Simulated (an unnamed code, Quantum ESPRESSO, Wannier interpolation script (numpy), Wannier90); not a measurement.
# TiRh in the unnamed code and in Quantum ESPRESSO with Wannier90, part 2 of 2

The same cell of TiRh goes through two programs. Which numbers are robust?

unnamed code, and Quantum ESPRESSO with Wannier90; PBE, plane waves, spinors with spin–orbit coupling; Wannier interpolation.

So far. Step 4 (Sums over the zone): On the meshes from coarse to fine the spin Hall component z:xy at 300 K reads 115, 187 and 154 (hbar/e) S/cm. The last step changes it by about 21 %, so the sum is not converged. Step 5 (Self-consistent run, Quantum ESPRESSO): The run, held to time reversal, converged; its Fermi energy lies at 18.67 eV on this program's zero.

### Step 9. Berry-phase sums

Level of this step: Wannier interpolation of PBE plane-wave DFT on spinors with spin-orbit coupling, PseudoDojo norm-conserving fully relativistic potentials; rigid bands, intrinsic parts (Wannier interpolation script (numpy)).

The same sums are made on Wannier90's model.

A script takes Wannier90's subspace and gauge as they are, with no iterations of its own, and reads the exact spin matrices. Pairs of states closer than 0.02 eV are damped in the spin and orbital sums (the key broadening serves the optics alone). Meshes are rounded to multiples of the Wannier mesh, and the results are averaged over the point group, which imposes its zeros and equalities. 

Input file berry.in:

```
seed = w
model = wannier90
reduce_mesh = true
fermi_energy = 18.66722
temperature = 300
threads = 2
electrons = 13
meshes = 20 20 16  40 40 32  60 60 48
outer_window = 11.0 62.54
frozen_window = 11.0 21.67
broadening = 0.05
```

Command:

```
$ python berry.py berry.in
```

Output:

```text
Wannier interpolation of Berry-phase quantities

 bands 74, functions 36, k-points 100 (5 5 4), neighbours 6
 states in the outer window: 68 to 72; frozen: 20 to 24
 subspace: Omega_I = 27.0786 A^2 [...]; least singular value of the projections 1.26e-01; [...]; share on the trial orbitals 0.9916
 total spread 46.6414 A^2
   n      centre (A)                     spread (A^2)
   1    1.4940    1.4940    1.6750     2.0105
   2    1.4940    1.4940    1.6750     2.0105
   3    1.4940    1.4940    1.6750     2.0548
   4    1.4940    1.4940    1.6750     2.0548
   5    1.4940    1.4940    1.6750     1.9438
   6    1.4940    1.4940    1.6750     1.9438
[...]
sums are averaged over 32 operations of the point group (16 with time reversal)
 Fermi level of the model for 13 electrons at 300 K: 18.6593 eV (-8 meV from the typed one)
 model ready after 19 s

 anomalous Hall conductivity at the Fermi level (S/cm)
   mesh            T = 0: yz          zx          xy    |  T: yz          zx          xy       seconds   points summed
   20   20   16          0.0         0.0         0.0  |         0.0         0.0         0.0       9.7      6400
   40   40   32          0.0         0.0         0.0  |         0.0         0.0         0.0      11.4      7500
   60   60   48          0.0         0.0         0.0  |         0.0         0.0         0.0      29.2     19600
 mesh 20 20 16: spin Hall z:xy x:yz y:zx     107.4      88.5     142.5; orbital    3654.6    3635.2    3720.8; Nernst   0.000   0.000   0.000
 mesh 40 40 32: spin Hall z:xy x:yz y:zx     156.2     145.0     191.4; orbital    3728.3    3654.8    3616.5; Nernst   0.000   0.000   0.000
 mesh 60 60 48: spin Hall z:xy x:yz y:zx     136.7     122.5     161.6; orbital    3624.9    3653.4    3588.5; Nernst   0.000   0.000   0.000
 largest part removed by the averaging on the shifted mesh 20 20 16 (noise of model and mesh): ahc 0, shc 117, ohc 723

 at the Fermi level, T = 300 K: states below 12.999, density of states 2.804 /eV a cell
[...]
plasma energies xx yy zz (eV):    5.308    5.308    6.435
[...]
spin Hall conductivity ((hbar/e) S/cm); rows current, columns field
   x         0.0        0.0        0.0
             0.0        0.0      122.5
             0.0     -161.6        0.0
   y         0.0        0.0     -122.5
             0.0        0.0        0.0
           161.6        0.0        0.0
   z         0.0      136.7        0.0
          -136.7        0.0        0.0
             0.0        0.0        0.0
 orbital (atom-centred) Hall conductivity ((hbar/e) S/cm); rows current, columns field
   x         0.0        0.0        0.0
             0.0        0.0     3653.4
             0.0    -3588.5        0.0
   y         0.0        0.0    -3653.4
             0.0        0.0        0.0
          3588.5        0.0        0.0
   z         0.0     3624.9        0.0
         -3624.9        0.0        0.0
             0.0        0.0        0.0
[...]
done after 70 s
```

Run time: 70 s. Hardware: 2 threads of Arm Neoverse V1, shared host; peak memory 0.45 GiB.

The model follows the run's bands within 1.5 eV of the Fermi energy to 18 meV r.m.s. and 87 meV at worst, inside the 50 and 400 meV that were set as limits.

On the meshes from coarse to fine the spin Hall component z:xy at 300 K reads 107, 156 and 137 (hbar/e) S/cm. The last step changes it by about 14 %, so the sum is not converged.

### Step 10. The two chains compared

Potentials: PAW in the unnamed code, norm-conserving in Quantum ESPRESSO. Cutoffs 420 and 1020.4 eV, self-consistent meshes 7×7×6 and 7×7×6, smearing 0.05 and 0.05 eV.

| quantity | unnamed code | Quantum ESPRESSO |
| --- | --- | --- |
| spin Hall conductivity ((hbar/e) S/cm) | 154 | 137 |
| miss along the path near the Fermi energy, r.m.s. (eV) | 0.02271 | 0.018 |

The runs together, line x:yz. The spin Hall conductivity, x:yz by shift of the Fermi energy, zero at the neutral filling; values in (hbar/e) S/cm:

| shift of the Fermi energy (eV) | unnamed code | Quantum ESPRESSO |
| --- | --- | --- |
| -1.50 | 118 | 118 |
| -1.40 | 130 | 130 |
| -1.30 | 165 | 163 |
| -1.20 | 248 | 258 |
| -1.10 | 320 | 297 |
| -1.00 | 592 | 596 |
| -0.90 | 188 | 189 |
| -0.80 | 119 | 115 |
| -0.65 | 173 | 165 |
| -0.55 | 156 | 148 |
| -0.45 | 142 | 142 |
| -0.35 | 110 | 110 |
| -0.25 | 91.7 | 90.6 |
| -0.15 | 89.1 | 91.2 |
| -0.05 | 94.8 | 107 |
| 0.00 | 109 | 122 |
| 0.05 | 73.5 | 80.3 |
| 0.15 | -139 | -133 |
| 0.25 | -115 | -121 |
| 0.35 | -29 | -46 |
| 0.45 | 0 | 22.5 |
| 0.55 | 9.9 | 17.5 |
| 0.65 | 120 | 122 |
| 0.80 | -110 | -95.6 |
| 0.90 | -72.7 | -78.3 |
| 1.00 | 102 | 94.4 |
| 1.10 | 217 | 214 |
| 1.20 | 192 | 184 |
| 1.30 | 114 | 97.6 |
| 1.40 | 116 | 82.5 |
| 1.50 | 120 | 112 |

### Step 11. What came out

* spin Hall conductivity, the unnamed code: 154 (hbar/e) S/cm
* spin Hall conductivity, Quantum ESPRESSO: 137 (hbar/e) S/cm

In words: The spin Hall conductivities, 154 and 137, differ by 11 % of the larger, which lies inside the last mesh step of the sums (32), so no difference between the programs is shown. In doubt for the unnamed code: the spin Hall value (not converged in the mesh; on the coarsest mesh the averaging over the point group removed a part that isn't small against it). In doubt for Quantum ESPRESSO: the spin Hall value (not converged in the mesh; on the coarsest mesh the averaging over the point group removed a part that isn't small against it). Over the scan the two curves (x:yz) lie furthest apart at a shift of -1.05 eV (572 against 506), which is 11 % of the larger curve's peak; it is a single point of the scan and may be an artefact of the mesh. Both models are summed by one script on like meshes, so this tests the states and the Wannier functions, not the sum. The spin operators differ too: projected for the unnamed code, exact for Quantum ESPRESSO. postw90, at 0 K, on coarse meshes and at the typed Fermi energy, gives a spin Hall component z:xy of 158 on 15×15×12; sums at 0 K on such meshes scatter, so these are rough checks. The orbital Hall values in the logs, 3170 and 3625, rest on different operators (the key l_leaves_out is set in one alone) and can't be compared. Only the intrinsic part is computed; wherever there are carriers, scattering adds side-jump and skew parts of either sign.

[Logs and program files are shortened in this print: banners, set-up blocks, solver, clock and traceback lines can be left out without a mark of their own.]

[Logs are printed without paths, hosts, clocks, repeated set-up lines and the standing remarks that a program may print on its own settings, such as how far it seeks lower states.]

[Hosts, paths, dates, database ids (printed as entryN), source tags and the programs' standing remarks are cut or masked in the printed files.]

[Where a cell is said to come from a database of computed structures, the database is the Materials Project.]

[Lattice constants of own cells that a recipe calls measured were typed without a cited source.]

[This study's Quantum ESPRESSO runs used version 7.5.]
